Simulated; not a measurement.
**MgTl (Pm-3m): relaxation for a chemical potential**

It takes space group Pm-3m (No. 221, cubic). Conventional cell: a = 3.639 Å, b = 3.639 Å, c = 3.639 Å, α = 90.00°, β = 90.00°, γ = 90.00°. Nearest to Mg lie 8 Tl at 3.15 Å. Nearest to Tl lie 8 Mg at 3.15 Å. Farther neighbours are not listed.

```
method                                      : plane-wave PAW DFT, r2SCAN; relaxation of a reference phase for chemical potentials; PAW set soft_1
program                                     : unnamed code
settings                                    : cutoff 500 eV, 11×11×11 k-mesh, smearing width 0.05 eV, PAW set soft 1
cost                                        : 1 run, 3.7 s in all on 4 threads of Arm Neoverse V2, shared host (the runs of this entry)
formation energy from Mg (hcp) and Tl (hcp) : -0.026 eV/atom
volume per atom, start and end              : 24.07 and 24.10 Å³
cell vectors at the end, lengths            : 3.639, 3.639, 3.639 Å
```

The energy per atom is on the program's own zero and has a meaning only in differences between runs alike.

[Logs are printed without paths, hosts, clocks, repeated set-up lines and the standing remarks that a program may print on its own settings, such as how far it seeks lower states.]

[Hosts, paths, dates, database ids (printed as entryN), source tags and the programs' standing remarks are cut or masked in the printed files.]
